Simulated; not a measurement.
Computed results, one entry a study.

```json
{"subject": "NaCl (Fm-3m): relaxing the cell for a phonon run", "lattice_ang": [[0.0, 2.801, 2.801], [2.801, 0.0, 2.801], [2.801, 2.801, 0.0]], "atoms": [["Na", 0.0, 0.0, 0.0], ["Cl", 0.5, 0.5, 0.5]], "method": "DFT PBEsol, scalar-relativistic, plane waves, PAW", "program": "unnamed code", "settings_of_one_run": "cutoff 420 eV, 8×8×8 k-mesh, fixed occupations", "cost": "3 runs, 4.8 s in all on 4 threads of Arm Neoverse V2, shared host (the runs of this entry)", "notes": "The database entry behind the starting cell differs from later determinations by our own check (an axis about 0.4 % short against later determinations).", "results": {"space_group_after_relaxation_within_0p01_a": "Fm-3m", "lattice_constant_a": "5.602 Å", "lattice_constant_b": "5.602 Å", "lattice_constant_c": "5.602 Å", "volume_per_atom": "22.0 Å³", "gap_on_the_k_mesh": "5.01 eV"}}
```

[Logs are printed without paths, hosts, clocks, repeated set-up lines and the standing remarks that a program may print on its own settings, such as how far it seeks lower states.]

[Hosts, paths, dates, database ids (printed as entryN), source tags and the programs' standing remarks are cut or masked in the printed files.]
